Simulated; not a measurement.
## Charge state +2 of Si_Cd in CdS (F-43m)

Wanted: the geometry of Si_Cd at charge +2 in CdS (F-43m), and the states that it brings. We take a cell of 54 host atoms with 1 Cd taken out and 1 Si put in.

Calculated with an electronic-structure code; plane-wave PAW DFT, r2SCAN; relaxation and single points of a defect supercell at fixed charge in a uniform background.

**1. Set-up**

The cell holds 54 atoms: 26 Cd, 27 S and 1 Si. Cell: a = 12.471 Å, b = 12.471 Å, c = 12.471 Å, α = 60.0°, β = 60.0°, γ = 60.0°. It derives from CdS (space group F-43m). Nearest the centre at fractional (0.667, 0.333, 0.667): Si47 at 0.00 Å, S40 at 2.55 Å, S28 at 2.55 Å, S22 at 2.55 Å, S24 at 2.55 Å, Cd37 at 4.16 Å, Cd51 at 4.16 Å, Cd45 at 4.16 Å. The cell carries charge +2.

Coordinates:

```xyz
54
Lattice="0.0000 8.8180 8.8180 8.8180 0.0000 8.8180 8.8180 8.8180 0.0000" Properties=species:S:1:pos:R:3 pbc="T T T"
Cd    0.0000    0.0000    0.0000
S     4.4090    4.4090    4.4090
Cd    2.9393    2.9393    0.0000
S     7.3484    7.3484    4.4090
Cd    5.8787    5.8787    0.0000
S    10.2877   10.2877    4.4090
Cd    2.9393    0.0000    2.9393
S     7.3484    4.4090    7.3484
Cd    5.8787    2.9393    2.9393
S    10.2877    7.3484    7.3484
Cd    8.8180    5.8787    2.9393
S    13.2270   10.2877    7.3484
Cd    5.8787    0.0000    5.8787
S    10.2877    4.4090   10.2877
Cd    8.8180    2.9393    5.8787
S    13.2270    7.3484   10.2877
Cd   11.7574    5.8787    5.8787
S    16.1664   10.2877   10.2877
Cd    0.0000    2.9393    2.9393
S     4.4090    7.3484    7.3484
Cd    2.9393    5.8787    2.9393
S     7.3484   10.2877    7.3484
Cd    5.8787    8.8180    2.9393
S    10.2877   13.2270    7.3484
Cd    2.9393    2.9393    5.8787
S     7.3484    7.3484   10.2877
Cd    5.8787    5.8787    5.8787
S    10.2877   10.2877   10.2877
Cd    8.8180    8.8180    5.8787
S    13.2270   13.2270   10.2877
Cd    5.8787    2.9393    8.8180
S    10.2877    7.3484   13.2270
Cd    8.8180    5.8787    8.8180
S    13.2270   10.2877   13.2270
Cd   11.7574    8.8180    8.8180
S    16.1664   13.2270   13.2270
Cd    0.0000    5.8787    5.8787
S     4.4090   10.2877   10.2877
Cd    2.9393    8.8180    5.8787
S     7.3484   13.2270   10.2877
Cd    5.8787   11.7574    5.8787
S    10.2877   16.1664   10.2877
Cd    2.9393    5.8787    8.8180
S     7.3484   10.2877   13.2270
Cd    5.8787    8.8180    8.8180
S    10.2877   13.2270   13.2270
Si    8.8180   11.7574    8.8180
S    13.2270   16.1664   13.2270
Cd    5.8787    5.8787   11.7574
S    10.2877   10.2877   16.1664
Cd    8.8180    8.8180   11.7574
S    13.2270   13.2270   16.1664
Cd   11.7574   11.7574   11.7574
S    16.1664   16.1664   16.1664
```

Screening for the image-charge correction: ε∞ = 6.49, ε0 = 10.34, computed on the host (DFPT, PBEsol, on the r2SCAN cell), and a cell off the functional's own equilibrium shifts the ionic part.

The cell's shortest repeat is 12.5 Å.

**2. Relaxing the atoms, r2SCAN**

Random displacements of about 0.05 Å break the site symmetry at the start, so that the relaxation can reach a distorted minimum if there is one. Forces are taken at one point at (¼, ¼, ¼). The cell holds 2 electrons fewer than the neutral one, with a uniform background that keeps it neutral on the whole.

qp2.relax/input.yaml

```yaml
crystal:
  lattice:
    - [0.0, 2.93934313, 2.93934313]
    - [2.93934313, 0.0, 2.93934313]
    - [2.93934313, 2.93934313, 0.0]
  atoms:
    - { symbol: Cd, position: [0.0, 0.0, 0.0] }
    - { symbol: S, position: [0.75, 0.75, 0.75] }
  supercell: [3, 3, 3]
  defects: [{ substitution: { at: 46, symbol: Si } }]
total_charge: 2
basis:
  ecutwfc: 500
  xc_grid: 2
hamiltonian:
  xc: r2scan
  pseudopotentials: { kind: paw, paw: { folder: soft_1 } }
kpoints:
  mp_grid: { grid: [1, 1, 1], shift: [0.25, 0.25, 0.25] }
scf:
  occupations: { method: fixed }
  max_iter: 60
output:
  forces: true
  charged_corrections: { epsilon: 6.49, static_epsilon: 10.34 }
relax:
  f_tol: 0.02
  max_steps: 80
  random_displacement: { amplitude: 0.05, seed: 9888 }
checkpoint:
  write: "../qp2.relax.run"
  compress: false
  write_wavefunctions: true
  write_every: 100000
```

Launch:

```
dft run input.yaml --threads 4 --pin off --max-ram 15073MiB --backend cpu --events-out ev --progress --plain --runs-dir out
```

Numbers of over 12 decimals in the logs are rounded to 6 here.

The program printed:

```text
[... repeated set-up lines and file paths are left out, and long positions are rounded to six places ...]
Engine: dft, aarch64-unknown-linux-gnu
Pseudopotentials: kind: paw
Pseudopotential: Cd, paw, valence charge 20, recommended cutoff 500 eV (meta_gga), soft_1/Cd.paw
Pseudopotential: S, paw, valence charge 6, recommended cutoff 500 eV (meta_gga), soft_1/S.paw
Pseudopotential: Si, paw, valence charge 4, recommended cutoff 500 eV (meta_gga), soft_1/Si.paw
Functional definition: r2SCAN
  parameter k0 = 0.174
  parameter k1 = 0.065
  parameter a1 = 4.9479
  exchange = r2scan_x(k0 = k0, k1 = k1, a1 = a1)
  correlation = r2scan_c
Crystal: 54 atoms, lattice volume = 1371.338 Å³
Basis set: ecut = 500 eV, 34717 PW (Γ), exchange–correlation on 192×192×192 points (8 copies of the dense FFT grid, shifted against one another)
Bands: 411, of which v1, the nominal top of the filled ones, is band 342 counted from 1 (341 counted from 0)
Symmetry: 1 space group operations
k-points: 1
Non-local potential: Cd, projectors of the file, l = 0: 3, l = 1: 2, l = 2: 2, l = 3: 1
Non-local potential: S, projectors of the file, l = 0: 2, l = 1: 2, l = 2: 1
Non-local potential: Si, projectors of the file, l = 0: 2, l = 1: 2, l = 2: 1
PAW form: soft (Blöchl's): semilocal exchange-correlation on the pseudo side does not see the compensation charge
PAW frozen core: Cd, regenerated for the run's functional (the file was generated under x = pbe(κ = 0.804, μ = 0.219515), c = pbe(β = 0.066725))
PAW frozen core: S, regenerated for the run's functional (the file was generated under x = pbe(κ = 0.804, μ = 0.219515), c = pbe(β = 0.066725))
PAW frozen core: Si, regenerated for the run's functional (the file was generated under x = pbe(κ = 0.804, μ = 0.219515), c = pbe(β = 0.066725))
PAW one-centre angular grid: Cd, 590 points (default); XC on 160 Gauss nodes
PAW one-centre angular grid: S, 302 points (default); XC on 160 Gauss nodes
PAW one-centre angular grid: Si, 302 points (default); XC on 160 Gauss nodes
Initial density: superposition of atomic densities (chi_scale 0.1, normalization cell, long waves kept (reshape's long-wave potential 0.14 eV rms))
Initial wavefunctions: pseudopotential atomic-orbital guess
Functional: x = r2scan, c = r2scan; τ floored in thin density (d = 2e-4 eV/Å³)
SCF iter   1: F=—  HF=-240127.894305 eV  |F-HF|=—  |Δ(HF+E_count)|=         —  Δρ=4.10e-2  dr2=2.77e1  dr2_τ=3.38e-1  ethr=3.10e-3  ⟨swp⟩=5.0  Hψ=1180  notcnv=0  defer=67
preconditioner: auto → Resta (q_TF=auto, 2.430 Å⁻¹)  ε∞=4.1  [insulator: Δε(μ)=1.824 eV  Ē_g=12.389 eV  n_scr=330 (ndim 8)  ℏωp=21.9 eV  f_vac=0.071  ε∞_Penn≈4.1]
SCF iter   2: F=—  HF=-240122.621364 eV  |F-HF|=—  |Δ(HF+E_count)|=    5.27e0  Δρ=1.71e-2  dr2=4.90e0  dr2_τ=3.63e-1  ethr=3.10e-3  ⟨swp⟩=3.0  Hψ=673  notcnv=0  defer=67
SCF iter   3: F=—  HF=-240122.766660 eV  |F-HF|=—  |Δ(HF+E_count)|=   1.45e-1  Δρ=6.51e-3  dr2=6.28e-1  dr2_τ=1.02e-2  ethr=7.16e-4  ⟨swp⟩=3.0  Hψ=540  notcnv=0  defer=67
SCF iter   4: F=—  HF=-240122.820904 eV  |F-HF|=—  |Δ(HF+E_count)|=   5.42e-2  Δρ=1.70e-3  dr2=4.42e-2  dr2_τ=1.73e-3  ethr=9.17e-5  ⟨swp⟩=3.0  Hψ=592  notcnv=0  defer=67
SCF iter   5: F=—  HF=-240122.828689 eV  |F-HF|=—  |Δ(HF+E_count)|=   7.78e-3  Δρ=4.63e-4  dr2=4.05e-3  dr2_τ=2.21e-4  ethr=6.46e-6  ⟨swp⟩=2.0  Hψ=696  notcnv=0  defer=67
SCF iter   6: F=—  HF=-240122.830060 eV  |F-HF|=—  |Δ(HF+E_count)|=   1.37e-3  Δρ=1.41e-4  dr2=3.87e-4  dr2_τ=2.91e-5  ethr=5.92e-7  ⟨swp⟩=2.0  Hψ=587  notcnv=0  defer=67
SCF iter   7: F=—  HF=-240122.830201 eV  |F-HF|=—  |Δ(HF+E_count)|=   1.41e-4  Δρ=4.15e-5  dr2=3.11e-5  dr2_τ=2.26e-6  ethr=5.65e-8  ⟨swp⟩=2.0  Hψ=585  notcnv=0  defer=67
SCF iter   8: F=-240122.830210 eV  HF=-240122.830212 eV  |F-HF|=1.24e-6  |Δ(HF+E_count)|=   1.02e-5  Δρ=1.38e-5  dr2=3.10e-6  dr2_τ=2.44e-7  ethr=1.46e-9  ⟨swp⟩=4.0  Hψ=1336  notcnv=0
SCF 1 converged in 8 iterations: F = -240122.830210 eV  dr2 = 3.10e-6
  greatest PAW one-centre occupation: 1.002 electrons in one spin orbital (limit 2), on the Cd atom at site 8 (counted from 0), in its partial waves of l = 0
relax step   1: F+E_penalty+E_count = -240122.83021027 eV  Δ(F+E_penalty+E_count) = +0.000e0 eV  max|allowed force component| = 1.775e0 eV/Å  Δτ_max = 0.0000 Å  (8 SCF iters, dr2 threshold 1.00e-5 eV, accepted)
[... the SCF cycles and remarks between the steps are left out from here to the last step ...]
relax step   2: F+E_penalty+E_count = -240124.99727320 eV  Δ(F+E_penalty+E_count) = -2.167e0 eV  max|allowed force component| = 1.290e0 eV/Å  Δτ_max = 0.1970 Å  (6 SCF iters, dr2 threshold 1.00e-4 eV, accepted)
relax step   3: F+E_penalty+E_count = -240125.89069249 eV  Δ(F+E_penalty+E_count) = -8.934e-1 eV  max|allowed force component| = 6.580e-1 eV/Å  Δτ_max = 0.1702 Å  (6 SCF iters, dr2 threshold 1.00e-4 eV, accepted)
relax step   4: F+E_penalty+E_count = -240126.13092521 eV  Δ(F+E_penalty+E_count) = -2.402e-1 eV  max|allowed force component| = 1.681e-1 eV/Å  Δτ_max = 0.1407 Å  (6 SCF iters, dr2 threshold 1.00e-4 eV, accepted)
relax step   5: F+E_penalty+E_count = -240126.15135408 eV  Δ(F+E_penalty+E_count) = -2.043e-2 eV  max|allowed force component| = 4.379e-2 eV/Å  Δτ_max = 0.0424 Å  (7 SCF iters, dr2 threshold 1.84e-6 eV, accepted)
relax step   6: F+E_penalty+E_count = -240126.15347109 eV  Δ(F+E_penalty+E_count) = -2.117e-3 eV  max|allowed force component| = 2.249e-2 eV/Å  Δτ_max = 0.0244 Å  (7 SCF iters, accepted)
SCF iter   1: F=—  HF=-240126.149494 eV  |F-HF|=—  |Δ(HF+E_count)|=         —  Δρ=2.21e-4  dr2=4.72e-4  dr2_τ=9.62e-3  ethr=8.86e-7  ⟨swp⟩=5.0  Hψ=1035  notcnv=0  defer=67
SCF iter   2: F=—  HF=-240126.154588 eV  |F-HF|=—  |Δ(HF+E_count)|=   5.09e-3  Δρ=1.10e-4  dr2=9.19e-5  dr2_τ=9.07e-6  ethr=6.90e-8  ⟨swp⟩=2.0  Hψ=800  notcnv=0  defer=67
SCF iter   3: F=—  HF=-240126.153788 eV  |F-HF|=—  |Δ(HF+E_count)|=   8.01e-4  Δρ=5.78e-5  dr2=2.89e-5  dr2_τ=1.93e-6  ethr=1.34e-8  ⟨swp⟩=2.0  Hψ=639  notcnv=0  defer=64
SCF iter   4: F=—  HF=-240126.153799 eV  |F-HF|=—  |Δ(HF+E_count)|=   1.09e-5  Δρ=8.25e-6  dr2=1.19e-6  dr2_τ=5.80e-8  ethr=4.22e-9  ⟨swp⟩=2.0  Hψ=681  notcnv=0  defer=65
SCF iter   5: F=—  HF=-240126.153799 eV  |F-HF|=—  |Δ(HF+E_count)|=   2.74e-7  Δρ=3.32e-6  dr2=1.74e-7  dr2_τ=2.73e-9  ethr=1.74e-10  ⟨swp⟩=2.0  Hψ=584  notcnv=0  defer=65
SCF iter   6: F=-240126.153799 eV  HF=-240126.153799 eV  |F-HF|=1.08e-8  |Δ(HF+E_count)|=   2.98e-8  Δρ=1.11e-6  dr2=1.80e-8  dr2_τ=1.12e-9  ethr=1.46e-11  ⟨swp⟩=4.0  Hψ=1328  notcnv=0
SCF 7 converged in 6 iterations: F = -240126.153799 eV  dr2 = 1.80e-8
relax step   7: F+E_penalty+E_count = -240126.15379890 eV  Δ(F+E_penalty+E_count) = -3.278e-4 eV  max|allowed force component| = 3.475e-3 eV/Å  Δτ_max = 0.0071 Å  (6 SCF iters, accepted)
NSCF: frozen V_eff on 1 k-points
the band table was solved once a step of the walk had ended and its energy, with any forces and stress, was formed, with the checks that follow a solve (1723 applications of the Hamiltonian). They found nothing against the state; [...]
iter 1 solved again at ethr=2.71e-12 eV; its pass at ethr=3.10e-3 eV (dr2=1.85e-8 eV) is discarded
SCF iter   1: F=—  HF=-240126.153799 eV  |F-HF|=—  |Δ(HF+E_count)|=         —  Δρ=1.10e-6  dr2=1.79e-8  dr2_τ=1.11e-9  ethr=2.71e-12  ⟨swp⟩=2.0  Hψ=1332  notcnv=0
SCF iter   2: F=-240126.153799 eV  HF=-240126.153799 eV  |F-HF|=1.16e-10  |Δ(HF+E_count)|=   3.96e-9  Δρ=3.79e-7  dr2=3.72e-9  dr2_τ=1.40e-10  ethr=2.62e-12  ⟨swp⟩=3.0  Hψ=968  notcnv=0
SCF 8 converged in 2 iterations: F = -240126.153799 eV  dr2 = 3.72e-9
NSCF: frozen V_eff on 1 k-points
the band table was solved once a step of the walk had ended and its energy, with any forces and stress, was formed, with the checks that follow a solve (1190 applications of the Hamiltonian). They found nothing against the state; [...]
SCF converged after 2 iterations
Free energy (F): -240126.153799 eV
Harris-Foulkes:  -240126.153799 eV  (|F-HF|=1.16e-10)
Internal energy: -240126.153799 eV  (E = F + TS)
E sigma→0 (E₀):  -240126.153799 eV
Fermi energy:    6.148101 eV
--- Per-component energies (eV) ---
  E_band       = -14136.986658
  E_kinetic    = 14313.050162
  E_local      = -107761.802579  (includes V_loc(G=0)·N_el)
  E_nonlocal   = 4103.540764
  E_hartree    = 49051.905037
  E_xc         = -6158.855087
  E_vxc        = -8053.050525  (∫ρ·V_xc dr)
  E_paw        = -124348.392133  (= ΣΔE_a)
  E_vpaw       = -15343.298918  (= ΣTr[D̂ρ^β])
  E_aug_tail   = 0.000375  (compensation charges beyond the density's cutoff)
  E_vtau       = 500.763524  (kinetic-family band-sum trace: ∫τ·v_τ [+ j·A + Jᵃ·Aᵃ] dr)
  E_ewald      = -69307.876320
  E_core_change = -17.724018  (= ΣΔE_core)
  E_smearing   = -0.000000  (= −TS)
  E_closure    = -0.000000  (closes the sum)
  E_deformation_potential = 24.746436  (in the stress; not in F)
  Σ components = -240126.153799   (vs F -240126.153799, Δ=0.00e0)
--- Forces (eV/Å), atoms counted from 1 ---
  atom   1  Cd     0.00225743    -0.00178743     0.00232743
  atom   2  S      0.00066120     0.00089292     0.00101500
  [... 19 atoms left out ...]
  atom  22  S     -0.00145970    -0.00073672    -0.00190392
  [... 1 atom left out ...]
  atom  24  S      0.00090606     0.00272472     0.00027913
  atom  25  Cd    -0.00057576    -0.00171750    -0.00001964
  [... 2 atoms left out ...]
  atom  28  S      0.00104277     0.00221339     0.00141171
  [... 8 atoms left out ...]
  atom  37  Cd    -0.00081918     0.00057274    -0.00104765
  [... 2 atoms left out ...]
  atom  40  S      0.00071562     0.00283893     0.00083360
  atom  41  Cd    -0.00004773     0.00077382     0.00046885
  [... 1 atom left out ...]
  atom  43  Cd     0.00040324    -0.00027615    -0.00055368
  [... 3 atoms left out ...]
  atom  47  Si     0.00050821    -0.00337119     0.00136024
  [... 5 atoms left out ...]
  atom  53  Cd     0.00122410    -0.00088598     0.00132515
  [... 1 atom left out ...]
  max |Σ_I F_I| component: 2.10e-3 eV/Å
--- Charged-cell corrections in eV (Makov–Payne, q = +2.000 e, ε = 10.340) ---
  F (periodic)     = -240126.153799  (uncorrected; the corrections below are reported, never added to it)
  E_corr1          = +0.724079  (monopole, q²α_M/2εL)
  F Makov-Payne    = -240125.429720  (F + E_corr1; no measured alignment; for a localised charge, not one spread in a band: unchecked)
  no potential alignment in this run, which stands beside a crystal: run the host's input off dft write-host-input, and read the two finished runs by dft place-levels (neither reads a slab, a wire or a sheet, whose cell leaves a vacuum)
--- Band table (eV) ---
  k-point 0: bands = ["-97.9654", "-97.9654", "-97.9653", "-97.9653", [... 403 left out ...] "13.7820", "13.8185", "13.8189", "13.8419"]
--- Relaxed structure (7 steps of the walk, 7 accepted, 0 SCFs on fresh bases) ---
  F+E_penalty+E_count = -240126.15379890 eV   max|allowed force component| = 3.475e-3 eV/Å
  atoms:
    - { symbol: Cd, position: [0.002512, -0.002448, 0.001524] }
    - { symbol: S, position: [0.249959, 0.250165, 0.248966] }
    [... 19 atoms left out ...]
    - { symbol: S, position: [0.596443, 0.261923, 0.595438] }
    [... 1 atom left out ...]
    - { symbol: S, position: [0.595973, 0.261531, 0.880199] }
    - { symbol: Cd, position: [0.327848, 0.336662, -0.002821] }
    [... 2 atoms left out ...]
    - { symbol: S, position: [0.595966, 0.546703, 0.594924] }
    [... 8 atoms left out ...]
    - { symbol: Cd, position: [0.671141, -0.006546, -0.002932] }
    [... 2 atoms left out ...]
    - { symbol: S, position: [0.881221, 0.261503, 0.594976] }
    - { symbol: Cd, position: [0.670420, -0.005906, 0.669448] }
    [... 1 atom left out ...]
    - { symbol: Cd, position: [0.670300, 0.335782, -0.003259] }
    [... 3 atoms left out ...]
    - { symbol: Si, position: [0.667522, 0.332974, 0.666503] }
    [... 5 atoms left out ...]
    - { symbol: Cd, position: [0.670230, 0.663172, 0.669227] }
    [... 1 atom left out ...]
```

Elapsed: 4.4 min, on 4 threads of Arm Neoverse V2, shared host; peak memory 4.4 GiB.

The steps of the relaxation:

```tsv
step	energy less that of the first step (eV)	largest force component (eV/Å)
1	0.0000	1.7752
2	-2.1671	1.2900
3	-3.0605	0.6580
4	-3.3007	0.1681
5	-3.3211	0.0438
6	-3.3233	0.0225
7	-3.3236	0.0035
```

The atoms that moved most (Å, from the sites as typed, ahead of the random displacement, the mean shift of all atoms taken out):

```tsv
atom	dx	dy	dz	length
S22	0.222	0.223	0.222	0.385
S28	-0.210	0.214	-0.210	0.366
S24	-0.209	-0.210	0.215	0.366
S40	0.215	-0.210	-0.209	0.366
Cd51	-0.074	-0.019	0.015	0.077
Cd5	-0.017	0.014	-0.073	0.076
Cd25	0.015	-0.073	-0.017	0.076
Cd35	0.014	-0.018	-0.073	0.076
```

The largest force component ends at 0.0035 eV/Å, within the tolerance of 0.02 eV/Å. The energy fell by 3.32 eV, counted from the randomly displaced start.

Neighbours of Si47 at the end:

```tsv
atom	distance (Å)
S22	2.171
S24	2.176
S40	2.176
S28	2.176
Cd53	4.152
Cd43	4.153
Cd11	4.154
Cd37	4.179
Cd5	4.180
Cd9	4.180
Cd35	4.180
Cd25	4.181
Cd51	4.181
Cd45	4.189
Cd29	4.189
Cd41	4.190
```

(Part 1 of 2 ends here.)

[Logs are printed without paths, hosts, clocks, repeated set-up lines and the standing remarks that a program may print on its own settings, such as how far it seeks lower states.]

[Hosts, paths, dates, database ids (printed as entryN), source tags and the programs' standing remarks are cut or masked in the printed files.]

[A defect's name tells the site on which it was built; relaxed atoms can leave that site.]

[For some hosts the program warned that the k-mesh of the response run may be too coarse for force constants and the static dielectric constant; such warnings are not shown here.]
